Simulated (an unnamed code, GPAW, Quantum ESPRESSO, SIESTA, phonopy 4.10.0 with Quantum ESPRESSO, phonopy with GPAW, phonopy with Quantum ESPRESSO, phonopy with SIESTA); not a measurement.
## NbB2 (P6/mmm): phonons from several programs

How far do programs and bases agree on the phonons of NbB2 (P6/mmm)?

Main program and level: Quantum ESPRESSO 7.5; DFT LDA, scalar-relativistic, plane waves, JTH PAW pseudopotentials (first level).

The database entry behind the starting cell differs from later determinations by our own check (an axis about 1.2 % long against later determinations), so it need not match the best structure at ambient conditions.

### 1. The starting structure

It takes space group P6/mmm (No. 191, hexagonal). The conventional cell has a = 3.086 Å, b = 3.086 Å, c = 3.306 Å, α = 90.00°, β = 90.00°, γ = 120.00°. Nb has 12 B at 2.43 Å nearest. Nearest to B lie 3 B at 1.78 Å and 6 Nb at 2.43 Å. Farther neighbours are not listed.

### 2. A probe with smearing

A cheap run with smearing and empty bands tells whether the crystal has a gap, which sets the smearing width and the k meshes later on.

This step: DFT LDA, scalar-relativistic, plane waves, PAW; PAW set soft_1 (unnamed code).

input.yaml

```yaml
crystal:
  lattice:
    - [3.086, 0.0, 0.0]
    - [-1.543, 2.6725543961, 0.0]
    - [0.0, 0.0, 3.306]
  atoms:
    - { symbol: Nb, position: [0.0, 0.0, 0.0] }
    - { symbol: B, position: [0.3333333333, 0.6666666667, 0.5] }
    - { symbol: B, position: [0.6666666667, 0.3333333333, 0.5] }
kpoints:
  mp_grid: { grid: [6, 6, 6] }
hamiltonian:
  xc: lda
  pseudopotentials: { kind: paw, paw: { folder: soft_1 }, xc_functional: pbe }
scf:
  occupations: { method: gaussian, width: 0.1 }
output:
  forces: true
  stress: true
  eigenvalues: true
```

Launch:

```console
$ dft run input.yaml --threads 4 --pin off --max-ram 17408MiB --backend cpu --events-out ev --progress --plain --runs-dir out
```

Numbers of over 12 decimals in the logs are rounded to 6 here.

Log:

```text
Engine: dft, aarch64-unknown-linux-gnu
Pseudopotentials: kind: paw
Pseudopotential: Nb, paw, valence charge 13, recommended cutoff 420 eV (normal), soft_1/Nb.paw
Pseudopotential: B, paw, valence charge 3, recommended cutoff 420 eV (normal), soft_1/B.paw
Functional definition: SPW92
  exchange = slater_x
  correlation = pw_c
Crystal: 3 atoms, lattice volume = 27.266 Å³
Basis set: ecut = 420 eV, 551 PW (Γ)
Bands: 14, of which v1, the nominal top of the filled ones, is band 10 counted from 1 (9 counted from 0)
Symmetry: 24 space group operations
Space group: P6/mmm (ITA 191), of the structure as read, at distance tolerance 3.0e-5 Å
k-points: 28 of 216
Non-local potential: Nb, projectors of the file, l = 0: 3, l = 1: 2, l = 2: 2, l = 3: 1
Non-local potential: B, projectors of the file, l = 0: 2, l = 1: 2, l = 2: 1
PAW form: soft (Blöchl's): semilocal exchange-correlation on the pseudo side does not see the compensation charge
[...]
E_core_change = 0.517362  (= ΣΔE_core)
  E_smearing   = -0.005337  (= −TS)
  E_closure    = -0.000000  (closes the sum)
  Σ components = -4744.504923   (vs F -4744.504923, Δ=0.00e0)
--- Forces (eV/Å), atoms counted from 1 ---
  atom   1  Nb     0.00000000     0.00000000     0.00000000
  atom   2  B      0.00000000    -0.00000000    -0.00000000
  atom   3  B     -0.00000000     0.00000000     0.00000000
  max |Σ_I F_I| component: 9.25e-17 eV/Å
--- Stress (GPa, compression-positive) ---
       -4.742401      -0.000000      -0.000000
        0.000000      -4.742401      -0.000000
       -0.000000      -0.000000      -5.008996
  P = ⅓ Tr σ = -4.8313 GPa (-48.313 kbar)
--- Band table (eV; the first three rows and the last of 28) ---
  k-point 0: bands = [... 6 lower, 14.1350, 14.1678, 15.3235, 19.7879, 19.7879, 21.6155, 21.6155, 22.8220]
  k-point 1: bands = [... 6 lower, 14.4472, 14.4472, 16.4818, 18.5367, 18.5367, 20.7126, 20.7126, 22.9612]
  k-point 2: bands = [... 6 lower, 15.3586, 15.3586, 17.2110, 17.2110, 18.1406, 18.8447, 18.8447, 22.8217]
  k-point 27: bands = [... 6 lower, 12.3008, 14.1729, 14.1729, 20.7583, 23.2371, 23.2371, 23.6332, 23.6332]
[key lines of the parts left out:]
SCF converged after 7 iterations
Free energy (F): -4744.504923 eV
Fermi energy:    18.422899 eV
```

Run time: 0.42 s. Hardware: 4 threads of Arm Neoverse V1, shared host; peak memory 0.26 GiB.

Worked out from the results:

```
pressure          : -4.831 GPa
volume per atom   : 9.089 Å³
gap on the k-mesh : 0 eV
```

No gap opens on this mesh, so smearing is kept; the start stands at -4.8 GPa.

### 3. The level's own cell, Quantum ESPRESSO LDA

A level has its own equilibrium cell, which is sought here; levels that aren't relaxed below take the first one's cell. Plane waves with JTH PAW potentials: the basis doesn't move with the atoms and converges with the cutoff.

This step: DFT LDA, scalar-relativistic, plane waves, JTH PAW pseudopotentials (Quantum ESPRESSO 7.5).

relax.py

```python
import os
import numpy as np
from ase.io import read, write
from ase.calculators.espresso import Espresso, EspressoProfile
from ase.constraints import FixSymmetry
from ase.optimize import BFGS
from ase.filters import FrechetCellFilter

def calculator(label):
    return Espresso(profile=EspressoProfile(command='mpirun -n 4 pw.x -nk 4', pseudo_dir=os.path.abspath('pseudo')), directory=label,
                    pseudopotentials={'Nb': 'Nb.upf', 'B': 'B.upf'}, kpts=(16, 16, 12),
                    input_data=dict(ecutwfc=54.0, ecutrho=270.0, occupations='smearing', smearing='fd', degauss=0.00735, conv_thr=1e-10,
                                    mixing_beta=0.7, electron_maxstep=200, tprnfor=True, tstress=True))

atoms = read('POSCAR')
atoms.set_constraint(FixSymmetry(atoms, symprec=1e-3))
atoms.calc = calculator('relax')
opt = BFGS(FrechetCellFilter(atoms), trajectory='relax.traj')
if not opt.run(fmax=0.002, steps=80):
    raise RuntimeError('relaxation not converged')
print('cell', atoms.cell.cellpar().round(4), 'volume per atom', round(atoms.get_volume() / len(atoms), 4))
```

POSCAR

```
Nb B 
 1.0000000000000000
     3.0859999999999999    0.0000000000000000    0.0000000000000000
    -1.5429999999999999    2.6725543960999998    0.0000000000000000
     0.0000000000000000    0.0000000000000000    3.3060000000000000
 Nb  B  
   1   2
Direct
  0.0000000000000000  0.0000000000000000  0.0000000000000000
  0.3333333332999999  0.6666666666999999  0.5000000000000000
  0.6666666667000000  0.3333333333000000  0.5000000000000000
```

Launch:

```console
$ python relax.py
```

Log:

```text
[clock times left out]
Step          Energy          fmax
BFGS:    0    -4737.642615        0.334948
BFGS:    1    -4737.645882        0.265320
BFGS:    2    -4737.650314        0.035841
BFGS:    3    -4737.650355        0.036126
BFGS:    4    -4737.650570        0.009853
BFGS:    5    -4737.650573        0.002051
BFGS:    6    -4737.650573        0.000164
cell [  3.0738   3.0738   3.2749  90.      90.     120.    ] volume per atom 8.9323
```

Relaxation path:

```csv
step,energy less that of the first step (eV),volume (Å³)
1,0.0000,27.27
2,-0.0033,27.15
3,-0.0077,26.79
4,-0.0077,26.80
5,-0.0080,26.81
6,-0.0080,26.80
7,-0.0080,26.80
```

```csv
"conventional cell, symmetrised",before,after,change
a (Å),3.086,3.074,-0.4 %
b (Å),3.086,3.074,-0.4 %
c (Å),3.306,3.275,-0.9 %
volume (Å³/atom),9.09,8.93,-1.7 %
```

The relaxed structure:

```cif
data_structure
_symmetry_space_group_name_H-M 'P 1'
_symmetry_Int_Tables_number 1
_cell_length_a 3.0738
_cell_length_b 3.0738
_cell_length_c 3.2749
_cell_angle_alpha 90.000
_cell_angle_beta 90.000
_cell_angle_gamma 120.000
_cell_volume 26.80
loop_
_atom_site_label
_atom_site_type_symbol
_atom_site_fract_x
_atom_site_fract_y
_atom_site_fract_z
_atom_site_occupancy
Nb1 Nb 0.00000 0.00000 0.00000 1
B2 B 0.33333 0.66667 0.50000 1
B3 B 0.66667 0.33333 0.50000 1
```

Numbers from this step:

```
volume per atom : 8.932 Å³
```

The cutoff is raised for this step, since the stress converges more slowly than the forces and a low one would shrink the cell.

### 4. Displaced cells, Quantum ESPRESSO LDA (own cell)

Moving one atom of a 2×2×2 supercell by 0.03 Å and reading all forces gives a row of force constants; symmetry keeps the number of cells small.

forces.py

```python
import os
import numpy as np
from ase.io import read, write
from ase.calculators.espresso import Espresso, EspressoProfile
from glob import glob

def calculator(label):
    return Espresso(profile=EspressoProfile(command='mpirun -n 4 pw.x -nk 4', pseudo_dir=os.path.abspath('pseudo')), directory=label,
                    pseudopotentials={'Nb': 'Nb.upf', 'B': 'B.upf'}, kpts=(7, 7, 5),
                    input_data=dict(ecutwfc=40.0, ecutrho=200.0, occupations='smearing', smearing='fd', degauss=0.00735, conv_thr=1e-10,
                                    mixing_beta=0.7, electron_maxstep=200, tprnfor=True, tstress=False))

forces = []
for name in sorted(glob('POSCAR-*')):
    atoms = read(name, format='vasp')
    atoms.calc = calculator(name.replace('POSCAR', 'disp'))
    forces.append(atoms.get_forces())
    print(name, 'energy', round(atoms.get_potential_energy(), 6), 'eV  largest force', round(float(abs(forces[-1]).max()), 5), 'eV/A', flush=True)
np.save('forces.npy', np.array(forces))
```

POSCAR

```
Nb B 
 1.0000000000000000
     3.0738295881616868    0.0000000000000000    0.0000000000000000
    -1.5369147940808434    2.6620145102522796    0.0000000000000000
     0.0000000000000000    0.0000000000000000    3.2748743000000000
 Nb  B  
   1   2
Direct
  0.0000000000000000  0.0000000000000000  0.0000000000000000
  0.3333333333333334  0.6666666666666667  0.5000000000000000
  0.6666666666666666  0.3333333333333334  0.5000000000000000
```

displace.py

```python
import phonopy
from phonopy.interface.calculator import read_crystal_structure, write_supercells_with_displacements

cell, info = read_crystal_structure('POSCAR', interface_mode='vasp')
ph = phonopy.Phonopy(cell, supercell_matrix=[2, 2, 2], primitive_matrix='P')
ph.generate_displacements(distance=0.03)
write_supercells_with_displacements('vasp', ph.supercell, ph.supercells_with_displacements)
ph.save('phonopy_disp.yaml')
print(len(ph.supercells_with_displacements), 'displaced supercells of', len(ph.supercell), 'atoms')
```

Launch:

```console
$ python displace.py
$ python forces.py
```

Log:

```text
POSCAR-001 energy -37901.063306 eV  largest force 0.33311 eV/A
POSCAR-002 energy -37901.063313 eV  largest force 0.38325 eV/A
```

The largest force components lie between 0.33 and 0.38 eV/Å. The forces are taken at 40 Ry, well under the cutoff of the relaxation, so they carry a larger basis error.

### 5. From forces to phonons, Quantum ESPRESSO LDA (own cell)

Forces over shifts give the constants, symmetry fills in the rest, and the drift of the forces is removed so that the acoustic modes vanish at Γ. Only wavevectors that fit the supercell are exact.

phonons.py

```python
import numpy as np
import phonopy

ph = phonopy.load('phonopy_disp.yaml', produce_fc=False, is_nac=False)
f = np.load('forces.npy')
ph.forces = f - f.mean(axis=1, keepdims=True)
ph.produce_force_constants()
ph.symmetrize_force_constants()
ph.run_mesh([2, 2, 2], is_gamma_center=True)
for q, w, x in zip(ph.mesh.qpoints, ph.mesh.weights, ph.mesh.frequencies):
    print('q', np.round(q, 4), 'weight', w, 'THz', np.round(x, 3))
ph.run_mesh([15, 15, 15], is_gamma_center=True)
ph.run_thermal_properties(temperatures=[100, 300], cutoff_frequency=0.05)
for t, F, S, C in zip(*ph.thermal_properties.thermal_properties):
    print(f'T {t:.0f} K  F {F:.3f} kJ/mol  S {S:.3f} J/K/mol  Cv {C:.3f} J/K/mol')
```

Launch:

```console
$ python phonons.py
```

Log:

```text
q [0. 0. 0.] weight 1 THz [-0.     0.     0.    13.09  13.09  14.855 17.054 24.597 24.597]
q [-0.5  0.   0. ] weight 3 THz [ 6.137  6.151  6.563 15.014 15.672 16.039 21.439 23.102 23.368]
q [ 0.   0.  -0.5] weight 1 THz [ 5.386  5.386  6.531 13.07  13.07  17.105 17.22  23.874 23.874]
q [-0.5  0.  -0.5] weight 3 THz [ 5.153  5.663  6.231 14.919 16.183 17.874 21.754 21.902 23.72 ]
T 100 K  F 25.847 kJ/mol  S 7.117 J/K/mol  Cv 14.974 J/K/mol
T 300 K  F 21.167 kJ/mol  S 39.935 J/K/mol  Cv 48.069 J/K/mol
```

Numbers from this step:

```
share of modes beyond 3i cm⁻¹ on the dense interpolated mesh       : 0
lowest frequency on the path                                       : 0 cm⁻¹
highest optical zone-centre mode (no LO-TO term)                   : 820.5 cm⁻¹
lowest optical zone-centre mode                                    : 436.6 cm⁻¹
lowest mode on the q mesh (acoustic ones at the zone centre apart) : 171.9 cm⁻¹
```

No LO-TO term; unit eigenvectors of the mass-weighted matrix. Modes at Γ, with each element's share of the kinetic energy:

```csv
mode,frequency (cm⁻¹),Nb %,B %
1,0.0,81,19
2,0.0,81,19
3,0.0,81,19
4,436.6,19,81
5,436.6,19,81
6,495.5,19,81
7,568.9,0,100
8,820.5,0,100
9,820.5,0,100
```

Displacements in mode 5 (436.6 cm⁻¹), the largest set to 1:
```
Nb1  0.00 -0.23  0.00
B2   0.00  1.00  0.00
B3   0.00  1.00  0.00
```

Displacements in mode 7 (568.9 cm⁻¹), the largest set to 1:
```
Nb1  0.00  0.00  0.00
B2   0.00  0.00  1.00
B3   0.00  0.00 -1.00
```

Frequencies (cm⁻¹) at each irreducible wavevector; negative means imaginary. Frequencies by wavevector:

```csv
q (fractions),star,mode 1,mode 2,mode 3,mode 4,mode 5,mode 6,mode 7,mode 8,mode 9
0 0 0,1,0,0,0,436.6,436.6,495.5,568.9,820.5,820.5
-0.5 0 0,3,204.7,205.2,218.9,500.8,522.8,535,715.1,770.6,779.5
0 0 -0.5,1,179.6,179.6,217.8,436,436,570.6,574.4,796.3,796.3
-0.5 0 -0.5,3,171.9,188.9,207.8,497.7,539.8,596.2,725.6,730.6,791.2
```

Phonopy, no LO-TO term. Phonon branches along the path, in cm⁻¹:

```csv
point,branch 1,branch 2,branch 3,branch 4,branch 5,branch 6,branch 7,branch 8,branch 9
Γ,0,0,0,437,437,496,569,820,820
halfway,153,155,186,476,506,542,560,802,813
M,205,205,219,501,523,535,715,771,780
halfway,208,209,218,507,529,555,708,744,801
K,212,215,215,517,517,592,713,713,812
halfway,168,171,197,496,510,535,583,803,803
Γ,0,0,0,437,437,496,569,820,820
halfway,128,128,165,436,436,531,572,808,808
A,180,180,218,436,436,571,574,796,796
halfway,176,196,198,466,555,556,585,795,797
L,172,189,208,498,540,596,726,731,791
halfway,180,189,205,540,548,587,714,720,794
H,189,195,195,567,567,595,700,700,796
halfway,178,195,198,488,554,574,585,792,796
A,180,180,218,436,436,571,574,796,796
jump to L,172,189,208,498,540,596,726,731,791
halfway,190,198,214,510,537,550,723,748,785
M,205,205,219,501,523,535,715,771,780
jump to H,189,195,195,567,567,595,700,700,796
halfway,201,204,204,543,543,594,707,707,804
K,212,215,215,517,517,592,713,713,812
```

The phonon branches as a text plot (rows in cm⁻¹):

```
    803 |******  ***************************************   ******
    769 |      ***    *                *       **       ***
    735 |         ** *                  ***   *       ****
    701 |      *******                  *  ***            *******
    667 |     *       *                *      **
    632 |    *         *
    598 |          **   *            ********* ***    *    ******
    564 |****     *  **  **************    *********** **  ***
    530 |   *************      *       ****           *****   ***
    496 |**********     *******     *  ***      ****  *** *
    462 | ***            **        ****           **
    427 |*                 *********                **
    393 |
    359 |
    325 |
    291 |
    256 |
    222 |    ***********        *****   ***        ********   ***
    188 |   *****     ***      * ******************************
    154 |  **           **     **
    120 | **             **   *
     85 | *               *   *
     51 |*                 * *
     17 |*                 **
         Γ      M   K       Γ     A      L   H      A|L   M|H   K
```

The phonon density of states has structure finer than the step of the table below, so its rows give means over 25 cm⁻¹, whole bins alone (the curve runs from -10 to 855 cm⁻¹). Peaks (cm⁻¹: height): B 539.5: 0.0428, 795.2: 0.0611; Nb 207.6: 0.0568.

Phonopy on the run's constants, 21x21x17 mesh, Gaussian sigma 6.2 cm-1. Phonon density of states against wavenumber; means over each step; values in 1/cm⁻¹/cell:

```csv
wavenumber (cm⁻¹),B,Nb
25,1.3e-5,5.8e-5
50,5.5e-5,2.7e-4
75,1.3e-4,6.8e-4
100,2.4e-4,0.00152
125,3.9e-4,0.00320
150,6.1e-4,0.00793
175,9.4e-4,0.0345
200,9.7e-4,0.0533
225,1.7e-4,0.0150
250,0,1.2e-5
275,0,0
300,0,0
325,0,0
350,0,0
375,0,0
400,0,0
425,9.5e-4,8.6e-5
450,0.00644,4.8e-4
475,0.00837,3.5e-4
500,0.0174,6.3e-4
525,0.0343,7.7e-4
550,0.0353,6.8e-4
575,0.0227,1.3e-4
600,0.00694,4.7e-5
625,0.00369,3.1e-5
650,0.00462,2.5e-5
675,0.00618,2.0e-5
700,0.00824,2.6e-5
725,0.00594,2.2e-5
750,0.00779,3.2e-5
775,0.0157,5.6e-5
800,0.0461,1.3e-4
825,0.00567,9.7e-6
```

The lowest mode on the 2×2×2 mesh, acoustic ones at Γ apart, lies at 172 cm⁻¹.

### 6. The level's own cell, GPAW LDA

A level has its own equilibrium cell, which is sought here; levels that aren't relaxed below take the first one's cell. Plane waves don't move with the atoms and converge with the cutoff; the PAW setups add fixed atomic parts.

This step: DFT LDA, scalar-relativistic, plane waves, GPAW PAW setups (GPAW 26.7.0).

relax.py

```python
import os
import numpy as np
from ase.io import read, write
from gpaw import GPAW, PW, FermiDirac
from ase.constraints import FixSymmetry
from ase.optimize import BFGS
from ase.filters import FrechetCellFilter

def calculator(label):
    return GPAW(mode=PW(850), xc='LDA', kpts={'size': (16, 16, 12), 'gamma': True}, occupations=FermiDirac(0.1),
                convergence={'forces': 1e-4, 'density': 1e-7}, maxiter=200, txt=label + '.txt')

atoms = read('POSCAR')
atoms.set_constraint(FixSymmetry(atoms, symprec=1e-3))
atoms.calc = calculator('relax')
opt = BFGS(FrechetCellFilter(atoms), trajectory='relax.traj')
if not opt.run(fmax=0.002, steps=80):
    raise RuntimeError('relaxation not converged')
print('cell', atoms.cell.cellpar().round(4), 'volume per atom', round(atoms.get_volume() / len(atoms), 4))
```

POSCAR is that of step 4.

Launch:

```console
$ mpirun -n 4 gpaw python relax.py
```

Log:

```text
[clock times left out]
Step          Energy          fmax
BFGS:    0      -28.819272        0.090507
BFGS:    1      -28.819467        0.071323
BFGS:    2      -28.819669        0.010540
BFGS:    3      -28.819671        0.009672
BFGS:    4      -28.819685        0.000013
cell [  3.0707   3.0707   3.2666  90.      90.     120.    ] volume per atom 8.8913
cell [  3.0707   3.0707   3.2666  90.      90.     120.    ] volume per atom 8.8913
cell [  3.0707   3.0707   3.2666  90.      90.     120.    ] volume per atom 8.8913
cell [  3.0707   3.0707   3.2666  90.      90.     120.    ] volume per atom 8.8913
```

Relaxation path:

```csv
step,energy less that of the first step (eV),volume (Å³)
1,0.0000,26.80
2,-0.0002,26.77
3,-0.0004,26.67
4,-0.0004,26.67
5,-0.0004,26.67
```

```csv
"conventional cell, symmetrised",before,after,change
a (Å),3.074,3.071,-0.1 %
b (Å),3.074,3.071,-0.1 %
c (Å),3.275,3.267,-0.3 %
volume (Å³/atom),8.93,8.89,-0.5 %
```

The relaxed structure:

```xyz
3
Lattice="3.0707 0.0000 0.0000 -1.5353 2.6593 0.0000 0.0000 0.0000 3.2666" Properties=species:S:1:pos:R:3 pbc="T T T"
Nb    0.0000    0.0000    0.0000
B     0.0000    1.7728    1.6333
B     1.5353    0.8864    1.6333
```

Numbers from this step:

```
volume per atom : 8.891 Å³
```

Its volume is 0.5 % below that of the first level. The cutoff is raised for this step, since the stress converges more slowly than the forces and a low one would shrink the cell.

### 7. Forces on displaced supercells, GPAW LDA (own cell)

forces.py

```python
import os
import numpy as np
from ase.io import read, write
from gpaw import GPAW, PW, FermiDirac
from glob import glob
from ase.parallel import parprint, world

def calculator(label):
    return GPAW(mode=PW(650), xc='LDA', kpts={'size': (7, 7, 5), 'gamma': True}, occupations=FermiDirac(0.1),
                convergence={'forces': 1e-4, 'density': 1e-7}, maxiter=200, txt=label + '.txt')

forces = []
for name in sorted(glob('POSCAR-*')):
    atoms = read(name, format='vasp')
    atoms.calc = calculator(name.replace('POSCAR', 'disp'))
    forces.append(atoms.get_forces())
    parprint(name, 'energy', round(atoms.get_potential_energy(), 6), 'eV  largest force', round(float(abs(forces[-1]).max()), 5), 'eV/A', flush=True)
if world.rank == 0:
    np.save('forces.npy', np.array(forces))
```

POSCAR

```
Nb B 
 1.0000000000000000
     3.0706571260321156    0.0000000000000000    0.0000000000000000
    -1.5353285880160579    2.6592670630217694    0.0000000000000000
     0.0000000000000000    0.0000000000000000    3.2665854000000007
 Nb  B  
   1   2
Direct
  0.0000000000000000  0.0000000000000000  0.0000000000000000
  0.3333333333333333  0.6666666666666666  0.5000000000000000
  0.6666666666666666  0.3333333333333333  0.5000000000000000
```

displace.py is that of step 4.

Launch:

```console
$ python displace.py
$ mpirun -n 4 gpaw python forces.py
```

Log:

```text
POSCAR-001 energy -230.336033 eV  largest force 0.33199 eV/A
POSCAR-002 energy -230.336052 eV  largest force 0.38641 eV/A
```

Numbers from this step:

* net force left over, by displaced cell: 0, 1.00e-5 eV/Å

The largest force components lie between 0.33 and 0.39 eV/Å. The forces are taken at 650 eV, well under the cutoff of the relaxation, so they carry a larger basis error.

(Continued in part 2 of 3.)

[Host names and launcher messages were left out of these logs when they were recorded.]

[Logs are printed without paths, hosts, clocks, repeated set-up lines and the standing remarks that a program may print on its own settings, such as how far it seeks lower states.]

[Hosts, paths, dates, database ids (printed as entryN), source tags and the programs' standing remarks are cut or masked in the printed files.]
